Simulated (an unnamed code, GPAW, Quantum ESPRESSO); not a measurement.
# Monolayer MgTi2S4: surface electronic structure, part 2 of 3

Wanted: the bands by layer, the work function or ionisation potential, and valence spectra of monolayer MgTi2S4.

unnamed code, Quantum ESPRESSO 7.5 and GPAW 26.7.0; DFT, PBEsol, plane-wave PAW, default files, scalar-relativistic (the session's first sound run).

So far, work function, upper face (eV): step 3 (relaxing the atoms) 5.78.

### 4. Bands by layer (continued)

Sums over each group's atoms; left-over states aren't shared out by site. Site centres, by row:

| group | element | shell | occupied states | centre of occupied part (eV) | centre up to the window's top (eV) |
| --- | --- | --- | --- | --- | --- |
| layer 1 | S | 3s | 1.772 | -11.71 | -11.5 |
| layer 1 | S | 3p | 4.386 | -3.043 | -2.736 |
| layer 2 | Ti | 4s | 0.5686 | -9.157 | -8.402 |
| layer 2 | Ti | 3d | 2.868 | -3.138 | -0.4406 |
| layer 3 | S | 3s | 1.76 | -13.31 | -12.79 |
| layer 3 | S | 3p | 4.992 | -4.606 | -4.248 |
| middle | Mg | 3s | 0.5682 | -8.938 | -5.722 |
| other layers | S | 3s | 3.532 | -12.51 | -12.15 |
| other layers | S | 3p | 9.378 | -3.875 | -3.535 |
| other layers | Ti | 4s | 0.5686 | -9.157 | -8.402 |
| other layers | Ti | 3d | 2.868 | -3.138 | -0.4406 |

Window up to 2.3 eV. Shell moments, by row:

| element | shell | occupied states an atom | centre of occupied part (eV) | rms width of occupied part (eV) | centre up to the window's top (eV) | rms width up to the window's top (eV) |
| --- | --- | --- | --- | --- | --- | --- |
| S | 3s | 1.766 | -12.51 | 2.369 | -12.15 | 3.221 |
| S | 3p | 4.689 | -3.875 | 1.756 | -3.535 | 2.136 |
| Ti | 4s | 0.5686 | -9.157 | 4.692 | -8.402 | 5.277 |
| Ti | 4p* | 0.2339 | -3.833 | 3.371 | -1.356 | 3.621 |
| Ti | 3d | 2.868 | -3.138 | 3.115 | -0.4406 | 2.977 |
| Mg | 3s | 0.5682 | -8.938 | 4.565 | -5.722 | 6.057 |
| Mg | 3p* | 0.1727 | -2.769 | 2.019 | -0.4808 | 2.541 |

Recipe: projected DOS times atomic cross section and asymmetry factor (linear light, 10° from the polarisation), occupied states only, Fermi edge at 300 K, a Lorentzian width of 0.05 eV growing by 0.05 eV per eV of binding energy, and a resolution of 0.2 eV. Each atom is damped by exp[−depth/(λ cos θ)], θ = 0° from the normal, λ from the universal curve. Curves are cut 10 eV under the photon energy, above any shell that the free atom's threshold puts out of reach, or at the lower edge of the window: 11.2 eV at 21.2 eV, 17.1 eV at 100 eV, 17.1 eV at 1486.7 eV and 17.1 eV at 5414.7 eV. A star in tables and legends marks shells that hold the states left over by the projection (1.5 % of the filled ones), a stand-in for orbitals that the files don't project on. Matrix elements of the solid and inelastic losses aren't modelled, nor non-dipole terms, which matter above 3 keV.

Share of each shell in the spectrum's area (%), by photon energy:

| shell | 21.2 eV | 100 eV | 1486.7 eV | 5414.7 eV |
| --- | --- | --- | --- | --- |
| S 3s | 0.0 | 18.0 | 62.9 | 85.0 |
| S 3p | 77.7 | 43.3 | 30.9 | 9.6 |
| Ti 4s | 0.2 | 0.5 | 2.3 | 4.0 |
| Ti 3d | 21.9 | 37.7 | 2.8 | 0.3 |

Regions along c: top from 14.5 to 20.7 Å, middle from 10.0 to 14.3 Å.

States with weight above 0.08 nearest the zero at K of the zone, within the window kept, -7.0 to 2.6 eV (levels that the program groups as degenerate share a row):

| E (eV) | weight, total | weight, top | weight, middle |
| --- | --- | --- | --- |
| -4.16 | 1.00 | 0.50 | 0.00 |
| -4.16 | 1.00 | 0.50 | 0.01 |
| -3.28 | 2.00 | 0.92 | 0.17 |
| -1.88 | 2.00 | 0.83 | 0.29 |
| 0.05 | 1.00 | 0.41 | 0.16 |
| 0.34 | 1.00 | 0.46 | 0.07 |
| 1.18 | 2.00 | 0.91 | 0.12 |
| 1.47 | 1.00 | 0.34 | 0.28 |
| 2.21 | 2.00 | 0.82 | 0.32 |
| 2.41 | 1.00 | 0.40 | 0.18 |

States with weight above 0.08 nearest the zero at Γ of the zone, within the window kept, -7.0 to 2.6 eV (levels that the program groups as degenerate share a row):

| E (eV) | weight, total | weight, top | weight, middle |
| --- | --- | --- | --- |
| -3.00 | 1.00 | 0.38 | 0.22 |
| -2.88 | 2.00 | 0.40 | 1.09 |
| -2.76 | 2.00 | 0.49 | 0.92 |
| -1.91 | 2.00 | 0.79 | 0.39 |
| -1.82 | 2.00 | 0.73 | 0.49 |
| -1.75 | 1.00 | 0.28 | 0.37 |
| 0.95 | 1.00 | 0.41 | 0.14 |
| 0.97 | 1.00 | 0.43 | 0.09 |
| 1.23 | 2.00 | 0.75 | 0.46 |
| 1.31 | 2.00 | 0.72 | 0.53 |

States with weight above 0.08 nearest the zero at M of the zone, within the window kept, -7.0 to 2.6 eV (levels that the program groups as degenerate share a row):

| E (eV) | weight, total | weight, top | weight, middle |
| --- | --- | --- | --- |
| -2.21 | 1.00 | 0.38 | 0.20 |
| -2.18 | 1.00 | 0.45 | 0.10 |
| -2.01 | 1.00 | 0.39 | 0.20 |
| -0.19 | 1.00 | 0.43 | 0.10 |
| -0.14 | 1.00 | 0.43 | 0.11 |
| 1.64 | 1.00 | 0.47 | 0.06 |
| 1.71 | 1.00 | 0.48 | 0.04 |
| 1.74 | 1.00 | 0.34 | 0.28 |
| 1.74 | 1.00 | 0.39 | 0.19 |
| 1.97 | 1.00 | 0.45 | 0.08 |

The largest force component on a free atom is 0.100 eV/Å. The relaxation held a dispersion term that this run leaves out, so the two needn't agree; the term doesn't enter the levels. At the Fermi level the DOS is 7.39 states/eV a cell, and on the broadened curves Ti 3d holds 78 % of the total there.

### 5. Quantum ESPRESSO: self-consistent run

This step: DFT, PBEsol, plane waves, ultrasoft GBRV pseudopotentials, scalar-relativistic (Quantum ESPRESSO 7.5).

The main run's cell is run in Quantum ESPRESSO, with other potentials, to see which digits hang on the program.

scf.in reads:

```
&control
  calculation = 'scf'
  prefix = 'pes'
  outdir = './tmp'
  pseudo_dir = './pp'
  tprnfor = .true.
/
&system
  ibrav = 0
  nat = 7
  ntyp = 3
  ecutwfc = 40.0
  ecutrho = 200.0
  occupations = 'smearing'
  nbnd = 37
  smearing = 'fd'
  degauss = 0.00367
/
&electrons
  conv_thr = 7e-09
  mixing_beta = 0.3
  electron_maxstep = 120
  mixing_mode = 'local-TF'
/
ATOMIC_SPECIES
S 32.0600 s_pbesol_v1.4.uspp.F.UPF
Ti 47.8670 ti_pbesol_v1.4.uspp.F.UPF
Mg 24.3050 mg_pbesol_v1.4.uspp.F.UPF
CELL_PARAMETERS angstrom
 3.428046753 -0.000000000 0.000000000
 -1.714023376 2.968775573 0.000000000
 0.000000000 0.000000000 24.330888674
ATOMIC_POSITIONS crystal
S 0.666666667 0.333333333 0.686033604
Ti 0.333333333 0.666666667 0.630161378
S 0.666666667 0.333333333 0.564178501
Mg -0.000000000 -0.000000000 0.500000000
S 0.333333333 0.666666667 0.435821499
Ti 0.666666667 0.333333333 0.369838622
S 0.333333333 0.666666667 0.313966396
K_POINTS automatic
12 12 1 0 0 0
```

On the command line:

```console
OMP_NUM_THREADS=1 mpirun -n 8 pw.x -nk 8 -in scf.in > scf.out
```

This step gave:

```yaml
free_energy: -6260.4130 eV
fermi_energy: 1.691 eV
```

### 6. Quantum ESPRESSO: planar potential

pp.x writes the bare plus Hartree potential and average.x takes its planar mean, whose flat part in the vacuum is the vacuum level.

pp.in reads:

```
&inputpp
  prefix = 'pes'
  outdir = './tmp'
  filplot = 'v.dat'
  plot_num = 11
/
```

average.in reads:

```
1
v.dat
1.0
400
3
3.779
```

On the command line:

```console
OMP_NUM_THREADS=1 pp.x -in pp.in > pp.out
OMP_NUM_THREADS=1 average.x < average.in > average.out
```

This step gave:

```yaml
work_function_upper_face: 5.780 eV
work_function_lower_face: 5.780 eV
```

The planar mean, electrostatic potential oscillates, so the rows of the table below give means over windows of 1.58 Å about each position, cut where the curve ends. Its maxima inside the range that stand out by 2 % of the span (Å: eV): 8.3: -6.36, 9.9: -4.11, 11.4: -3.60, 12.9: -3.60, 14.5: -4.11, 16.1: -6.36. Its minima: 7.7: -11.4, 9.0: -14.3, 10.6: -12.5, 12.2: -9.86, 13.7: -12.5, 15.3: -14.3, 16.7: -11.4.

From the Fermi level. Planar mean, electrostatic potential against z; means over each step:

z (Å), planar mean, electrostatic potential (eV) and a bar from the least value:
```
     0.79        5.8 ##############################
     2.37        5.8 ##############################
     3.95        5.8 ##############################
     5.53        5.6 ##############################
     7.11       -3.0 ##############
     8.69      -10.3 
    10.27       -8.3 ####
    11.85       -6.6 #######
    13.43       -8.0 ####
    15.01       -9.3 ##
    16.59       -7.5 #####
    18.17        4.8 ############################
    19.75        5.8 ##############################
    21.33        5.8 ##############################
    22.91        5.8 ##############################
```

### 7. Projected DOS and spectra

projwfc.x splits the states by atom and shell, which the spectra need, since each shell has its own cross section.

projwfc.in reads:

```
&projwfc
  prefix = 'pes'
  outdir = './tmp'
  filpdos = 'pes'
  ngauss = 0
  degauss = 0.01102
  DeltaE = 0.05
  Emin = -28.31
  Emax = 13.69
/
```

On the command line:

```console
OMP_NUM_THREADS=1 mpirun -n 8 projwfc.x -in projwfc.in > projwfc.out
```

This step gave:

* share of occupied states in no projected shell: 0.021 of the occupied states in the window
* DOS at the Fermi level: 7.416 states/eV/cell

The DOS has structure finer than the step of the table below, so its rows give means over 1 eV, whole bins alone (the curve runs from -17.0 to 2.27 eV). Peaks (eV: height): total -12.1: 6.37, -1.9: 9.97, 0.0: 8.04, 1.6: 11.6; S 3p -6.5: 3.72, -5.3: 3.95, -4.7: 5.10, -1.9: 7.47; Ti 3d -2.0: 2.06, 0.0: 5.87, 1.6: 9.67; S 3s -13.6: 4.39, -12.1: 5.72; Ti 4s -14.4: 0.238, -12.6: 0.203, -5.3: 0.279, -4.6: 0.238.

* holds the states left over by the projection beside any projected weight of its own, shared among the starred shells. Table of DOS by E, zero at the Fermi level; means over each step; 7 of 8 lines; values in states/eV/cell:

| E (eV) | total | S 3p | Ti 3d | S 3s | Ti 4s | Ti 4p* | Mg 3s |
| --- | --- | --- | --- | --- | --- | --- | --- |
| -16 | 1.5e-4 | 0 | 0 | 9.0e-5 | 2.1e-5 | 0 | 3.8e-5 |
| -15 | 0.625 | 0.0100 | 0.00227 | 0.421 | 0.0805 | 0.00180 | 0.108 |
| -14 | 2.92 | 0.0538 | 0.0443 | 2.51 | 0.191 | 0.0123 | 0.0975 |
| -13 | 1.42 | 0.0285 | 0.0245 | 1.24 | 0.0944 | 0.00783 | 0.0159 |
| -12 | 3.03 | 0.0698 | 0.137 | 2.71 | 0.0899 | 0.0158 | 0.00707 |
| -11 | 2.4e-5 | 0 | 0 | 2.2e-5 | 0 | 0 | 0 |
| -10 | 0 | 0 | 0 | 0 | 0 | 0 | 0 |
| -9 | 0 | 0 | 0 | 0 | 0 | 0 | 0 |
| -8 | 0 | 0 | 0 | 0 | 0 | 0 | 0 |
| -7 | 1.48 | 1.12 | 0.0651 | 0.0548 | 0.0660 | 0.0118 | 0.161 |
| -6 | 2.11 | 1.71 | 0.118 | 0.0574 | 0.0872 | 0.0286 | 0.102 |
| -5 | 4.46 | 3.57 | 0.438 | 0.146 | 0.194 | 0.0687 | 0.0151 |
| -4 | 4.90 | 4.02 | 0.540 | 0.0618 | 0.129 | 0.0877 | 0.0215 |
| -3 | 4.67 | 3.62 | 0.837 | 0.0302 | 0.0613 | 0.0709 | 0.0184 |
| -2 | 6.37 | 4.68 | 1.39 | 0.0774 | 0.0415 | 0.109 | 0.0281 |
| -1 | 0.0233 | 0.0171 | 0.00491 | 1.1e-4 | 1.6e-4 | 6.5e-4 | 1.2e-5 |
| 0 | 3.49 | 0.466 | 2.54 | 0.0158 | 0.0277 | 0.285 | 0.0217 |
| 1 | 4.39 | 0.430 | 3.37 | 0.0644 | 0.0289 | 0.200 | 0.200 |

This run's widths, added to any smearing of the DOS itself: Gaussian 0.1 eV, Lorentzian 0.05 eV. Table of intensity by binding energy, zero at the Fermi level; values in % of the maximum within 13 eV:

| binding energy (eV) | 21.2 eV | 60 eV | 1486.7 eV | 5414.7 eV | 5950 eV |
| --- | --- | --- | --- | --- | --- |
| -1 | 0.210 | 0.296 | 0.0530 | 0.0200 | 0.0191 |
| 0 | 31.4 | 60.6 | 4.93 | 1.26 | 1.18 |
| 1 | 0.929 | 1.06 | 0.245 | 0.0805 | 0.0755 |
| 2 | 97.3 | 97.6 | 26.3 | 8.32 | 7.77 |
| 3 | 48.6 | 42.9 | 14.4 | 4.50 | 4.18 |
| 4 | 47.4 | 37.9 | 14.8 | 4.90 | 4.58 |
| 5 | 23.2 | 16.4 | 10.8 | 5.33 | 5.15 |
| 6 | 8.19 | 3.22 | 4.19 | 1.91 | 1.83 |
| 7 | 5.35 | 2.44 | 3.38 | 1.95 | 1.90 |
| 8 | 0.151 | 0.130 | 0.110 | 0.0762 | 0.0751 |
| 9 | 0.0772 | 0.107 | 0.100 | 0.0859 | 0.0855 |
| 10 | 0.0497 | 0.143 | 0.156 | 0.150 | 0.150 |
| 11 | 0.0354 | 0.395 | 0.451 | 0.454 | 0.454 |
| 12 | - | 79.7 | 85.0 | 84.9 | 84.9 |
| 13 | - | 8.31 | 10.4 | 10.7 | 10.8 |
| 14 | - | 6.06 | 33.8 | 40.3 | 40.6 |
| 15 | - | 1.13 | 7.04 | 8.38 | 8.43 |
| 16 | - | 0.0663 | 0.165 | 0.187 | 0.187 |
| 17 | - | 0.0388 | 0.0755 | 0.0827 | 0.0830 |

Spectra as before, but with a recipe of its own (widths, and in some runs the light), which changes peak heights and what is resolved: Gaussian 0.1 eV, Lorentzian 0.05 eV plus 0 times the binding energy, linear light, analyser at 10°, emission 75° from the normal, Fermi edge at 77 K; some photon energies differ too.

### 8. Quantum ESPRESSO: bands

The bands are solved at chosen points on the fixed potential, and their plane-wave coefficients give each state's share by layer.

bands.in, as its differences from scf.in of step 5:

```diff
@@ -1,3 +1,3 @@
 &control
-  calculation = 'scf'
+  calculation = 'bands'
   prefix = 'pes'
@@ -5,3 +5,3 @@
   pseudo_dir = './pp'
-  tprnfor = .true.
+  verbosity = 'high'
 /
@@ -23,2 +23,3 @@
   mixing_mode = 'local-TF'
+  diago_full_acc = .true.
 /
@@ -40,3 +41,12 @@
 S 0.333333333 0.666666667 0.313966396
-K_POINTS automatic
-12 12 1 0 0 0
+K_POINTS crystal
+48
+ 0.33333333 0.33333333 0.00000000 1
+ 0.31666667 0.31666667 0.00000000 1
+ 0.30000000 0.30000000 0.00000000 1
+ 0.28333333 0.28333333 0.00000000 1
+ 0.26666667 0.26666667 0.00000000 1
+ 0.25000000 0.25000000 0.00000000 1
+ ! [... 40 more points ...]
+ 0.36666667 0.26666667 0.00000000 1
+ 0.35000000 0.30000000 0.00000000 1
```

On the command line:

```console
OMP_NUM_THREADS=1 mpirun -n 8 pw.x -nk 8 -in bands.in > bands.out
```

A(k,E), total over k along the path and E. Zero: Fermi level.

Ten even steps from '_' (0.0 eV⁻¹) to '@' (9.3 eV⁻¹), each cell a mean:
```
------++++==--======++++++++++++==--------::..::::::======--
::----::::::....______________________....--====++==::::::::
::--==========++++++======--====++++++++++++****++++**==--::
==--::::::..::::----**%%%%%%**==----::::..____________..::==
..____________..----..______..----..______________________..
--------::----::__________________::----........::----------
______....______________________________::::::::::__________
____________________________________________________________
____________________________________________________________
--------------------**@@@@@@**==--::::::::::....::::--------
__________..--==++++==......--++++++++++++++******--..______
____..------....==++++##@@%%++++==::..____________::--..____
--==--______--##==--==--::::==----++==--::::......____::==--
______..--**++..__--__________::..__::==::::::::::::::..____
======--==::____::______________::..__..------::::------====
--======::::::--__________________::::::..::------========--
__..::....::--::..::....__........::--::..__........::--..__
----......::____________..__________..............______----
--::::::....__________________________....____________..::--
__..::::............__________....::....::::::::::::--::::__
____________________..........______________..::::::..______
____________________________________________________________
```
Columns: k along the path (Å⁻¹) from 0 to 2.89; rows upwards: E (eV) from -7.7 to 2.65.

Peaks of A(k,E) at the labelled points: for each region the eleven nearest the zero at most, each over 6 % of that point's highest, and the highest may be left out; weight and spread sum the levels within three half widths or 0.3 eV, so near peaks share levels. Peaks of the spectral function, the first 40 of 92 rows:

| point | weight on | E (eV) | A (1/eV) | weight near the peak | rms spread of levels (eV) |
| --- | --- | --- | --- | --- | --- |
| K | total | -4.62 | 12.91 | 2 | 0 |
| K | total | -4.16 | 12.94 | 2 | 0.002 |
| K | total | -3.28 | 12.81 | 2 | 0 |
| K | total | -1.88 | 12.59 | 2 | 0 |
| K | total | 0.06 | 6.553 | 2 | 0.141 |
| K | total | 0.34 | 6.591 | 2 | 0.141 |
| K | total | 1.18 | 12.98 | 3 | 0.136 |
| K | total | 1.48 | 6.641 | 3 | 0.136 |
| K | total | 2.22 | 12.78 | 3 | 0.095 |
| K | total | 2.42 | 6.971 | 3 | 0.095 |
| K | top | -4.62 | 2.531 | 0.385 | 0 |
| K | top | -4.16 | 6.36 | 0.992 | 0.002 |
| K | top | -3.28 | 5.843 | 0.913 | 0 |
| K | top | -1.88 | 5.157 | 0.819 | 0 |
| K | top | 0.06 | 2.516 | 0.82 | 0.14 |
| K | top | 0.34 | 2.869 | 0.82 | 0.14 |
| K | top | 1.18 | 5.498 | 1.144 | 0.126 |
| K | top | 1.48 | 1.993 | 1.144 | 0.126 |
| K | top | 2.22 | 4.704 | 1.091 | 0.094 |
| K | top | 2.42 | 2.468 | 1.091 | 0.094 |
| K | middle | -5.6 | 5.505 | 2.466 | 0.131 |
| K | middle | -4.62 | 7.08 | 1.109 | 0 |
| K | middle | -3.28 | 1.105 | 0.17 | 0 |
| K | middle | -1.88 | 2.043 | 0.324 | 0 |
| K | middle | 0.06 | 1.308 | 0.307 | 0.133 |
| K | middle | 0.34 | 0.712 | 0.307 | 0.133 |
| K | middle | 1.18 | 1.327 | 0.561 | 0.138 |
| K | middle | 1.48 | 2.318 | 0.561 | 0.138 |
| K | middle | 2.22 | 3.083 | 0.732 | 0.095 |
| K | middle | 2.42 | 1.73 | 0.732 | 0.095 |
| Γ | total | -6.94 | 6.266 | 1 | 0 |
| Γ | total | -5.38 | 6.344 | 1 | 0 |
| Γ | total | -3 | 9.04 | 5 | 0.089 |
| Γ | total | -2.88 | 15.56 | 5 | 0.089 |
| Γ | total | -2.76 | 14.71 | 5 | 0.089 |
| Γ | total | -1.9 | 17.02 | 5 | 0.059 |
| Γ | total | -1.82 | 18.21 | 5 | 0.059 |
| Γ | total | 0.96 | 13.13 | 4 | 0.132 |
| Γ | total | 1.24 | 16.48 | 6 | 0.148 |
| Γ | total | 1.3 | 16.63 | 4 | 0.042 |

Levels are drawn here with a half width of 0.05 eV, so heights of A(k,E) don't compare between steps with other widths.

[end of part 2 of 3]

[Logs are printed without paths, hosts, clocks, repeated set-up lines and the standing remarks that a program may print on its own settings, such as how far it seeks lower states.]

[Hosts, paths, dates, database ids (printed as entryN), source tags and the programs' standing remarks are cut or masked in the printed files.]

[Maps of the electrostatic potential energy from the unnamed code leave out the sawtooth potential of an applied field or a dipole correction, so their vacuum need not be flat; work functions include it.]
